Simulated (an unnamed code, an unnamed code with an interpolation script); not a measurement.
# G0W0 band structure of MgF2 (Sellaite)

Aim: the G0W0 bands of MgF2 (Sellaite) along the symmetry lines, with the gap off the mesh.

Calculated with the unnamed code; PBE, Wannier functions and G0W0, plane waves, PAW.

This is a report of a sequence of runs, with most program output left out.

### 1. The structure

Symmetry: P4_2/mnm, No. 136, tetragonal system. Conventional cell: a = 4.625 Å, b = 4.625 Å, c = 3.052 Å, α = 90.00°, β = 90.00°, γ = 90.00°. Nearest to Mg lie 6 F at 1.98 to 2.00 Å. Nearest to F lie 3 Mg at 1.98 to 2.00 Å. Farther neighbours and most contacts between anions are not listed.

As a file:

```cif
data_structure
_symmetry_space_group_name_H-M 'P4_2/mnm'
_symmetry_Int_Tables_number 136
_cell_length_a 4.6250
_cell_length_b 4.6250
_cell_length_c 3.0520
_cell_angle_alpha 90.000
_cell_angle_beta 90.000
_cell_angle_gamma 90.000
_cell_volume 65.28
loop_
_atom_site_label
_atom_site_type_symbol
_atom_site_symmetry_multiplicity
_atom_site_Wyckoff_symbol
_atom_site_fract_x
_atom_site_fract_y
_atom_site_fract_z
_atom_site_occupancy
Mg1 Mg 2 a 0.00000 0.00000 0.00000 1
F1 F 4 f 0.30300 0.30300 0.00000 1
```

The cell and positions come from the Crystallography Open Database and are kept as given unless a step says otherwise.

### 2. PBE bands

The cheap functional maps the bands first; the places of the edges decide which points the dearer methods must see.

This step: DFT, PBE, plane waves, PAW; PAW set soft_1.

Contents of input.yaml:

```yaml
crystal:
  lattice:
    - [4.625, 0.0, 0.0]
    - [0.0, 4.625, 0.0]
    - [0.0, 0.0, 3.052]
  atoms:
    - { symbol: Mg, position: [0.0, 0.0, 0.0] }
    - { symbol: Mg, position: [0.5, 0.5, 0.5] }
    - { symbol: F, position: [0.303, 0.303, 0.0] }
    - { symbol: F, position: [0.197, 0.803, 0.5] }
    - { symbol: F, position: [0.697, 0.697, 0.0] }
    - { symbol: F, position: [0.803, 0.197, 0.5] }
kpoints:
  mp_grid: { grid: [4, 4, 6] }
  band_path:
    path:
      - [[0.0, 0.0, 0.0], [0.0, 0.5, 0.0], [0.5, 0.5, 0.0], [0.0, 0.0, 0.0], [0.0, 0.0, 0.5], [0.0, 0.5, 0.5], [0.5, 0.5, 0.5], [0.0, 0.0, 0.5]]
      - [[0.0, 0.5, 0.0], [0.0, 0.5, 0.5]]
      - [[0.5, 0.5, 0.0], [0.5, 0.5, 0.5]]
    npoints: 10
hamiltonian:
  xc: pbe
  pseudopotentials: { kind: paw, paw: { folder: soft_1 } }
scf:
  occupations: { method: fermi_dirac, width: 0.02 }
  n_extra_bands: 34
output:
  eigenvalues: true
  fatbands: true
  write_density: true
  write_potential: true
  elf: true
  volumetric_format: npy
```

The run is started by

```
dft run input.yaml --threads 3 --pin off --max-ram 92160MiB --backend cuda --events-out ev --progress --plain --runs-dir out --devices 1 --max-vram 13GiB
```

The job ended after 8.6 s (1 × NVIDIA H100 80GB HBM3 (shared by 6 runs) with 3 threads of AMD EPYC 7R13 (Zen 3), shared host; peak memory 0.93 GiB).

This step gave:

```yaml
filled_bands: 24
gap: 7.135 eV
valence_top_at: Γ
conduction_bottom_at: Γ
least_direct_gap: 7.135 eV
```

The gap is direct, at Γ.

Electronic bands along the path, in eV, zero at the top of the highest nominally filled band:

| point | band 21 | band 22 | band 23 | band 24 | band 25 | band 26 | band 27 | band 28 |
| --- | --- | --- | --- | --- | --- | --- | --- | --- |
| Γ | -0.72 | -0.32 | -0.32 | 0.00 | 7.13 | 12.29 | 12.29 | 13.77 |
| halfway | -0.82 | -0.80 | -0.36 | -0.15 | 7.88 | 11.31 | 12.68 | 13.92 |
| X | -0.97 | -0.97 | -0.38 | -0.38 | 9.54 | 9.54 | 13.54 | 13.54 |
| halfway | -1.06 | -1.06 | -0.51 | -0.51 | 10.04 | 10.04 | 12.74 | 12.74 |
| M | -0.94 | -0.94 | -0.77 | -0.77 | 11.25 | 11.25 | 11.33 | 11.33 |
| halfway | -1.06 | -0.88 | -0.49 | -0.27 | 8.52 | 11.68 | 11.75 | 13.76 |
| Γ | -0.72 | -0.32 | -0.32 | 0.00 | 7.13 | 12.29 | 12.29 | 13.77 |
| halfway | -1.60 | -0.52 | -0.52 | -0.30 | 8.77 | 13.53 | 13.53 | 14.08 |
| Z | -1.15 | -1.15 | -0.85 | -0.85 | 11.87 | 11.87 | 14.99 | 14.99 |
| halfway | -0.94 | -0.94 | -0.76 | -0.76 | 12.16 | 12.16 | 14.50 | 14.50 |
| R | -0.73 | -0.73 | -0.66 | -0.66 | 12.78 | 12.78 | 13.49 | 13.49 |
| halfway | -0.71 | -0.71 | -0.57 | -0.57 | 12.93 | 12.93 | 13.51 | 13.51 |
| A | -0.61 | -0.61 | -0.48 | -0.48 | 13.34 | 13.34 | 13.35 | 13.35 |
| halfway | -0.87 | -0.76 | -0.70 | -0.69 | 12.35 | 12.44 | 14.26 | 14.53 |
| Z | -1.15 | -1.15 | -0.85 | -0.85 | 11.87 | 11.87 | 14.99 | 14.99 |
| jump to X | -0.97 | -0.97 | -0.38 | -0.38 | 9.54 | 9.54 | 13.54 | 13.54 |
| halfway | -0.91 | -0.91 | -0.47 | -0.47 | 10.71 | 10.71 | 14.61 | 14.61 |
| R | -0.73 | -0.73 | -0.66 | -0.66 | 12.78 | 12.78 | 13.49 | 13.49 |
| jump to M | -0.94 | -0.94 | -0.77 | -0.77 | 11.25 | 11.25 | 11.33 | 11.33 |
| halfway | -0.69 | -0.69 | -0.62 | -0.62 | 12.14 | 12.14 | 12.21 | 12.21 |
| A | -0.61 | -0.61 | -0.48 | -0.48 | 13.34 | 13.34 | 13.35 | 13.35 |

Electrostatic potential energy in the ab plane at fractional z = 0.000, with atoms of Mg and F within 0.2 Å of it. With pseudopotentials it is smooth inside the atoms' cores, unlike the true potential.

Ten even steps from '0' (-63 eV) to '9' (11 eV), each cell a mean:
```
01699999999850
46899999998875
88999999855788
99999999533589
99999999533599
99999999855899
99999999999999
99987899999999
99853489999999
99732379999999
89843589999999
67887899999986
03799999999861
00689999999840
```
Columns run along a (4.6 Å; values clipped at the 3rd and 97th percentile), rows up along b (4.6 Å). Atoms in or near the plane, at fractional coordinates: Mg at (0.00, 0.00), F at (0.30, 0.30), F at (0.70, 0.70).

Valence density in the ab plane at fractional z = 0.000, with atoms of Mg and F within 0.2 Å of it. It is the smooth field of the valence electrons, not physical close to the nuclei.

Ten steps, logarithmic in the rise over the least value, from '_' (0 e/Å³) to '@' (25 e/Å³), each cell a mean:
```
@@**::________________..==%%
++--____________..::::::::==
______________..--++++==::..
______________::++%%%%++::__
______________::++##%%++::__
______________..--++++--..__
______......__....::::..____
____..--==--::______________
__..--**##**--..____________
__..==##%%##==..____________
__..--**##**--..____________
::..::--==--..____________::
##++........____________--**
@@##::__________________++@@
```
Columns run along a (4.6 Å), rows up along b (4.6 Å). Atoms in or near the plane, at fractional coordinates: Mg at (0.00, 0.00), F at (0.30, 0.30), F at (0.70, 0.70).

### 3. Wannier functions (F:2p Mg:3s) on 8×8×12

Localised functions give a small Hamiltonian that interpolates between mesh points at no cost.

This step: maximally localised Wannier functions, PBE, plane waves, PAW; PAW set soft_1.

input.yaml, the sections that differ from step 2:

```yaml
kpoints:
  mp_grid: { grid: [4, 4, 6] }
scf:
  occupations: { method: fixed }
  n_extra_bands: 34
output:
  wannier:
    kmesh: [8, 8, 12]
    projections: [{ species: F, l: p, shell: 2 }, { species: Mg, l: s, shell: 3 }]
    minimise: true
    write_hr: true
    seedname: w
    conv_tol: 1.0e-06
    max_iter: 20000
    stability_check: false
    disentanglement:
      window: [-1.81, 18.88]
      frozen_window: [-1.81, 11.93]
      conv_tol: 1.0e-08
# crystal, hamiltonian: as in step 2
```

It took 20 s on 1 × NVIDIA H100 80GB HBM3 (shared by 6 runs) with 3 threads; peak memory 1.2 GiB; 34 s of CPU time.

This step gave:

| Property | Result |
| --- | --- |
| gauge-invariant spread | 13.49 Å² |
| diagonal spread | 6.10e-4 Å² |
| off-diagonal spread | 0.4576 Å² |
| total spread | 13.94 Å² |
| least projectability | 0.5536 |
| localisation steps | 50 |
| disentanglement steps | 340 |
| r.m.s. interpolation error | 0.003767 eV |
| r.m.s. error near the gap | 0.004643 eV |

Near the gap the model misses directly solved bands by 4.6 meV r.m.s. and by 119 meV at most in the window tested. This tests the starting bands, not the corrections carried with them.

Wannier functions, by row:

| function | x (Å) | y (Å) | z (Å) | spread (Å²) | nearest atom | distance (Å) |
| --- | --- | --- | --- | --- | --- | --- |
| 1 | 1.412 | 1.412 | 0 | 0.559 | F3 | 0.015 |
| 2 | 1.4 | 1.4 | 0 | 0.568 | F3 | 0.002 |
| 3 | 1.4 | 1.4 | 0 | 0.568 | F3 | 0.002 |
| 4 | 0.9 | 3.725 | 1.526 | 0.559 | F4 | 0.015 |
| 5 | 0.913 | 3.713 | 1.526 | 0.568 | F4 | 0.002 |
| 6 | 0.912 | 3.712 | 1.526 | 0.568 | F4 | 0.002 |
| 7 | 3.213 | 3.213 | 0 | 0.559 | F5 | 0.015 |
| 8 | 3.225 | 3.225 | 0 | 0.568 | F5 | 0.002 |
| 9 | 3.225 | 3.225 | 0 | 0.568 | F5 | 0.002 |
| 10 | 3.725 | 0.9 | 1.526 | 0.559 | F6 | 0.015 |
| 11 | 3.712 | 0.912 | 1.526 | 0.568 | F6 | 0.002 |
| 12 | 3.713 | 0.913 | 1.526 | 0.568 | F6 | 0.002 |
| 13 | 0 | 0 | 0 | 3.583 | Mg1 | 0 |
| 14 | 2.313 | 2.313 | 1.526 | 3.583 | Mg2 | 0 |

Frozen up to 9.53 eV; above it the model need not follow the bands. Electronic bands along the path, in eV, zero at the valence-band top:

| point | band 21 | band 22 | band 23 | band 24 | band 25 | band 26 |
| --- | --- | --- | --- | --- | --- | --- |
| Γ | -0.72 | -0.32 | -0.32 | 0.00 | 7.13 | 14.52 |
| halfway | -0.82 | -0.80 | -0.36 | -0.15 | 7.88 | 12.64 |
| X | -0.97 | -0.97 | -0.38 | -0.38 | 9.79 | 9.79 |
| halfway | -1.06 | -1.06 | -0.51 | -0.51 | 10.38 | 10.38 |
| M | -0.94 | -0.94 | -0.77 | -0.77 | 11.25 | 11.25 |
| halfway | -1.06 | -0.88 | -0.49 | -0.27 | 8.52 | 11.92 |
| Γ | -0.72 | -0.32 | -0.32 | 0.00 | 7.13 | 14.52 |
| halfway | -1.60 | -0.52 | -0.52 | -0.30 | 8.77 | 14.80 |
| Z | -1.15 | -1.15 | -0.85 | -0.85 | 12.57 | 12.57 |
| halfway | -0.94 | -0.94 | -0.76 | -0.76 | 13.22 | 13.22 |
| R | -0.73 | -0.73 | -0.66 | -0.66 | 13.74 | 13.74 |
| halfway | -0.71 | -0.71 | -0.57 | -0.57 | 13.92 | 13.92 |
| A | -0.61 | -0.61 | -0.48 | -0.48 | 14.12 | 14.12 |
| halfway | -0.87 | -0.76 | -0.70 | -0.69 | 13.40 | 13.69 |
| Z | -1.15 | -1.15 | -0.85 | -0.85 | 12.57 | 12.57 |
| jump to X | -0.97 | -0.97 | -0.38 | -0.38 | 9.79 | 9.79 |
| halfway | -0.91 | -0.91 | -0.47 | -0.47 | 11.30 | 11.30 |
| R | -0.73 | -0.73 | -0.66 | -0.66 | 13.74 | 13.74 |
| jump to M | -0.94 | -0.94 | -0.77 | -0.77 | 11.25 | 11.25 |
| halfway | -0.69 | -0.69 | -0.62 | -0.62 | 12.28 | 12.28 |
| A | -0.61 | -0.61 | -0.48 | -0.48 | 14.12 | 14.12 |

The same for Kohn-Sham, solved directly:

| point | band 21 | band 22 | band 23 | band 24 | band 25 | band 26 |
| --- | --- | --- | --- | --- | --- | --- |
| Γ | -0.72 | -0.32 | -0.32 | 0.00 | 7.13 | 12.29 |
| X | -0.97 | -0.97 | -0.38 | -0.38 | 9.54 | 9.54 |
| M | -0.94 | -0.94 | -0.77 | -0.77 | 11.25 | 11.25 |
| Γ | -0.72 | -0.32 | -0.32 | 0.00 | 7.13 | 12.29 |
| Z | -1.15 | -1.15 | -0.85 | -0.85 | 11.87 | 11.87 |
| R | -0.73 | -0.73 | -0.66 | -0.66 | 12.78 | 12.78 |
| A | -0.61 | -0.61 | -0.48 | -0.48 | 13.34 | 13.34 |
| Z | -1.15 | -1.15 | -0.85 | -0.85 | 11.87 | 11.87 |
| X | -0.97 | -0.97 | -0.38 | -0.38 | 9.54 | 9.54 |
| R | -0.73 | -0.73 | -0.66 | -0.66 | 12.78 | 12.78 |
| M | -0.94 | -0.94 | -0.77 | -0.77 | 11.25 | 11.25 |
| A | -0.61 | -0.61 | -0.48 | -0.48 | 13.34 | 13.34 |

### 4. G0W0 at every point of the mesh: 4×4×6 mesh, 272 empty bands, screening to 150 eV, PAW set soft_1 files

Now the one-shot GW correction: screening in the RPA, then the self-energy of the levels asked for.

This step: G0W0 on PBE, plane waves, PAW; PAW set soft_1.

input.yaml, the sections that differ from step 3:

```yaml
scf:
  occupations: { method: fixed }
gw:
  n_empty_bands: 272
  ecut_chi: 150.0
  qp_bands: [v12, c2]
  screening: { model: contour_deformation }
# crystal, kpoints, hamiltonian: as in step 3
# output: removed
```

The job ended after 65 s (1 × NVIDIA H100 80GB HBM3 (shared by 6 runs) with 3 threads; peak memory 1.3 GiB; 1.7 min of CPU time).

This step gave:

```
bands summed                                 : 296
RPA ε∞ on this mesh (eigenvalues)            : 1.931, 1.931, 1.963
plane waves in the screening matrix          : 267
q-points in the mesh                         : 96
G0W0 gap on the mesh                         : 11.30 eV
k of the valence top                         : 0, 0, 0
k of the conduction bottom                   : 0, 0, 0
starting gap on the mesh                     : 7.135 eV
Z at the valence top                         : 0.8168
Z at the conduction bottom                   : 0.8940
least direct G0W0 gap on the computed points : 11.30 eV
```

The gap on the mesh goes from 7.13 eV to 11.30 eV, a correction of +4.17 eV. Between the two edge states, bare exchange in place of the xc potential would open the gap by 12.66 eV, and correlation takes back 8.49 eV.

### 5. Interpolating the corrections

A script adds the corrections, carried to the Wannier functions and back, to the PBE levels, along the path and on a 13×13×18 mesh.

```
G0W0 gap over the zone     : 11.30 eV
valence top at             : Γ
conduction bottom at       : Γ
starting gap over the zone : 7.135 eV
least direct G0W0 gap      : 11.30 eV
G0W0 gap on the mesh       : 11.30 eV
valence width, start       : 4.056 eV
valence width, G0W0        : 4.530 eV
gap by a rigid shift       : 11.30 eV
```

Levels solved directly plus the interpolated quasiparticle correction. Limits: finite bands, cutoff and mesh. Quasiparticle bands along the path, in eV, zero at the valence-band top of each set:

| point | band 21 | band 22 | band 23 | band 24 | band 25 |
| --- | --- | --- | --- | --- | --- |
| Γ | -0.72 | -0.30 | -0.30 | 0.00 | 11.30 |
| halfway | -0.90 | -0.81 | -0.36 | -0.17 | 12.14 |
| X | -1.03 | -1.03 | -0.42 | -0.42 | 13.99 |
| halfway | -1.14 | -1.14 | -0.59 | -0.59 | 14.52 |
| M | -1.04 | -1.04 | -0.92 | -0.92 | 15.77 |
| halfway | -1.21 | -0.91 | -0.53 | -0.31 | 12.87 |
| Γ | -0.72 | -0.30 | -0.30 | 0.00 | 11.30 |
| halfway | -1.78 | -0.56 | -0.56 | -0.37 | 13.13 |
| Z | -1.38 | -1.38 | -1.00 | -1.00 | 16.46 |
| halfway | -1.11 | -1.11 | -0.89 | -0.89 | 16.78 |
| R | -0.82 | -0.82 | -0.78 | -0.78 | 17.42 |
| halfway | -0.84 | -0.84 | -0.65 | -0.65 | 17.57 |
| A | -0.72 | -0.72 | -0.53 | -0.53 | 17.98 |
| halfway | -1.05 | -0.89 | -0.82 | -0.81 | 16.97 |
| Z | -1.38 | -1.38 | -1.00 | -1.00 | 16.46 |
| jump to X | -1.03 | -1.03 | -0.42 | -0.42 | 13.99 |
| halfway | -1.00 | -1.00 | -0.55 | -0.55 | 15.23 |
| R | -0.82 | -0.82 | -0.78 | -0.78 | 17.42 |
| jump to M | -1.04 | -1.04 | -0.92 | -0.92 | 15.77 |
| halfway | -0.82 | -0.82 | -0.69 | -0.69 | 16.71 |
| A | -0.72 | -0.72 | -0.53 | -0.53 | 17.98 |

The same for PBE:

| point | band 21 | band 22 | band 23 | band 24 | band 25 |
| --- | --- | --- | --- | --- | --- |
| Γ | -0.72 | -0.32 | -0.32 | 0.00 | 7.13 |
| X | -0.97 | -0.97 | -0.38 | -0.38 | 9.54 |
| M | -0.94 | -0.94 | -0.77 | -0.77 | 11.25 |
| Γ | -0.72 | -0.32 | -0.32 | 0.00 | 7.13 |
| Z | -1.15 | -1.15 | -0.85 | -0.85 | 11.87 |
| R | -0.73 | -0.73 | -0.66 | -0.66 | 12.78 |
| A | -0.61 | -0.61 | -0.48 | -0.48 | 13.34 |
| Z | -1.15 | -1.15 | -0.85 | -0.85 | 11.87 |
| X | -0.97 | -0.97 | -0.38 | -0.38 | 9.54 |
| R | -0.73 | -0.73 | -0.66 | -0.66 | 12.78 |
| M | -0.94 | -0.94 | -0.77 | -0.77 | 11.25 |
| A | -0.61 | -0.61 | -0.48 | -0.48 | 13.34 |

Minima of the lowest conduction band, from levels solved directly at the displaced points, plus the interpolated correction; masses are left empty at degenerate points, on flat bands and where the interpolated correction rules the curvature; G0W0 masses are rough. Conduction valleys, by row:

| point | k (reciprocal lattice) | valleys in the zone | G0W0 level above the valence top (eV) | PBE level above the valence top (eV) | G0W0 principal masses (m_e) | PBE principal masses (m_e) |
| --- | --- | --- | --- | --- | --- | --- |
| Γ | 0.000 0.000 0.000 | 1 | 11.3 | 7.135 | 0.449 0.481 0.481 | 0.514 0.539 0.539 |

Second differences of levels solved directly at the displaced points, plus the interpolated correction, at the quasiparticle band edges; no spin-orbit coupling; left empty where the band is flat or the interpolated correction rules the curvature. Effective masses, by row:

| carrier | point | Cartesian direction | band | PBE mass (m_e) | G0W0 mass (m_e) |
| --- | --- | --- | --- | --- | --- |
| hole | Γ | 100 | 24 | 2.829 | 2.329 |
| hole | Γ | 010 | 24 | 2.829 | 2.329 |
| hole | Γ | 001 | 24 | 3.348 | 2.735 |
| hole | Γ | 110 | 24 | 2.829 | 2.329 |
| hole | Γ | 111 | 24 | 2.987 | 2.453 |
| electron | Γ | 100 | 25 | 0.539 | 0.481 |
| electron | Γ | 010 | 25 | 0.539 | 0.481 |
| electron | Γ | 001 | 25 | 0.514 | 0.449 |
| electron | Γ | 110 | 25 | 0.539 | 0.481 |
| electron | Γ | 111 | 25 | 0.53 | 0.47 |

Corrections by starting level (eV, on the run's own energy scale, so only their differences matter):

| start | correction |
| --- | --- |
| -3.33 | −3.09 |
| -2.96 | −3.05 |
| -2.51 | −3.02 |
| -2.16 | −3.02 |
| -1.88 | −2.90 |
| -1.59 | −2.87 |
| -1.41 | −2.81 |
| -1.32 | −2.81 |
| -1.19 | −2.78 |
| -0.94 | −2.78 |
| -0.73 | −2.83 |
| -0.61 | −2.80 |
| -0.41 | −2.70 |
| -0.15 | −2.71 |
| 7.93 | +1.59 |
| 9.54 | +1.76 |
| 11.85 | +1.88 |
| 13.65 | +1.98 |

### 6. HSE06 bands, for comparison

This step: DFT, HSE06, plane waves, PAW; PAW set soft_1.

Edit input.yaml of step 4 so:

```diff
@@ -14,4 +14,10 @@
   mp_grid: { grid: [4, 4, 6] }
+  band_path:
+    path:
+      - [[0.0, 0.0, 0.0], [0.0, 0.5, 0.0], [0.5, 0.5, 0.0], [0.0, 0.0, 0.0], [0.0, 0.0, 0.5], [0.0, 0.5, 0.5], [0.5, 0.5, 0.5], [0.0, 0.0, 0.5]]
+      - [[0.0, 0.5, 0.0], [0.0, 0.5, 0.5]]
+      - [[0.5, 0.5, 0.0], [0.5, 0.5, 0.5]]
+    npoints: 10
 hamiltonian:
-  xc: pbe
+  xc: hse06
   pseudopotentials: { kind: paw, paw: { folder: soft_1 } }
@@ -19,6 +25,4 @@
   occupations: { method: fixed }
-gw:
-  n_empty_bands: 272
-  ecut_chi: 150.0
-  qp_bands: [v12, c2]
-  screening: { model: contour_deformation }
+  n_extra_bands: 6
+output:
+  eigenvalues: true
```

Run time: 88 s. Hardware: 1 × NVIDIA H100 80GB HBM3 (shared by 6 runs) with 3 threads; peak memory 1.4 GiB.

Numbers from this step:

| Property | Result |
| --- | --- |
| filled bands | 24 |
| gap | 9.445 eV |
| valence top at | Γ |
| conduction bottom at | Γ |
| least direct gap | 9.445 eV |

The gap stands +2.31 eV against PBE.

Electronic bands along the path, in eV, zero at the top of the highest nominally filled band:

| point | band 21 | band 22 | band 23 | band 24 | band 25 | band 26 | band 27 | band 28 |
| --- | --- | --- | --- | --- | --- | --- | --- | --- |
| Γ | -0.68 | -0.29 | -0.29 | 0.00 | 9.45 | 14.70 | 14.70 | 16.18 |
| halfway | -0.80 | -0.76 | -0.34 | -0.15 | 10.20 | 13.73 | 15.10 | 16.34 |
| X | -0.95 | -0.95 | -0.38 | -0.38 | 11.91 | 11.91 | 15.98 | 15.98 |
| halfway | -1.04 | -1.04 | -0.52 | -0.52 | 12.43 | 12.43 | 15.22 | 15.22 |
| M | -0.93 | -0.93 | -0.81 | -0.81 | 13.70 | 13.70 | 13.77 | 13.77 |
| halfway | -1.07 | -0.84 | -0.48 | -0.28 | 10.86 | 14.14 | 14.16 | 16.22 |
| Γ | -0.68 | -0.29 | -0.29 | 0.00 | 9.45 | 14.70 | 14.70 | 16.18 |
| halfway | -1.59 | -0.51 | -0.51 | -0.32 | 11.12 | 15.99 | 15.99 | 16.55 |
| Z | -1.19 | -1.19 | -0.89 | -0.89 | 14.34 | 14.34 | 17.51 | 17.51 |
| halfway | -0.97 | -0.97 | -0.79 | -0.79 | 14.63 | 14.63 | 17.02 | 17.02 |
| R | -0.73 | -0.73 | -0.69 | -0.69 | 15.24 | 15.24 | 16.05 | 16.05 |
| halfway | -0.74 | -0.74 | -0.57 | -0.57 | 15.37 | 15.37 | 16.06 | 16.06 |
| A | -0.64 | -0.64 | -0.48 | -0.48 | 15.70 | 15.70 | 15.91 | 15.91 |
| halfway | -0.91 | -0.79 | -0.72 | -0.71 | 14.78 | 14.95 | 16.64 | 17.20 |
| Z | -1.19 | -1.19 | -0.89 | -0.89 | 14.34 | 14.34 | 17.51 | 17.51 |
| jump to X | -0.95 | -0.95 | -0.38 | -0.38 | 11.91 | 11.91 | 15.98 | 15.98 |
| halfway | -0.90 | -0.90 | -0.49 | -0.49 | 13.13 | 13.13 | 17.10 | 17.10 |
| R | -0.73 | -0.73 | -0.69 | -0.69 | 15.24 | 15.24 | 16.05 | 16.05 |
| jump to M | -0.93 | -0.93 | -0.81 | -0.81 | 13.70 | 13.70 | 13.77 | 13.77 |
| halfway | -0.73 | -0.73 | -0.61 | -0.61 | 14.53 | 14.53 | 14.78 | 14.78 |
| A | -0.64 | -0.64 | -0.48 | -0.48 | 15.70 | 15.70 | 15.91 | 15.91 |

### 7. What came out

```
PBE gap                             : 7.13 eV
G0W0 gap over the zone              : 11.30 eV, direct
least direct G0W0 gap, in the model : 11.30 eV
GW settings                         : 4×4×6 mesh, 272 empty bands, screening to 150 eV, PAW set soft_1 files
known limits                        : not at the basis limit
```

What this shows: The Wannier model follows the PBE bands to 5 meV r.m.s. near the gap, and misses by up to 119 meV in the window tested, so levels away from the edges are rougher. The G0W0 gap over the zone is 11.30 eV, direct, from Γ to Γ; on the mesh alone it is 11.30 eV, nearly the same. The valence width in the model goes from 4.06 eV to 4.53 eV. At the band edge the lightest electron mass is 0.51 m_e at the start and 0.45 m_e in G0W0; the G0W0 masses rest on corrections from the 4×4×6 mesh alone and are rough. HSE06 gives a gap of 9.44 eV on the same path. Bands and cutoff are finite, so the gap is not at the basis limit. The miss can reach some tenths of an eV and take either sign; the mesh is an error of its own. Above the frozen window of the model the interpolated levels need not meet the computed ones, even at points of the mesh.

[Paths, hosts, dates, memory and timing lines, banners, echoed tables and standing remarks are left out of the program output.]

[Logs are printed without paths, hosts, clocks, repeated set-up lines and the standing remarks that a program may print on its own settings, such as how far it seeks lower states.]

[Runs of the session that timed out or met a known fault of the program may be left out.]

[Hosts, paths, dates, database ids (printed as entryN), source tags and the programs' standing remarks are cut or masked in the printed files.]
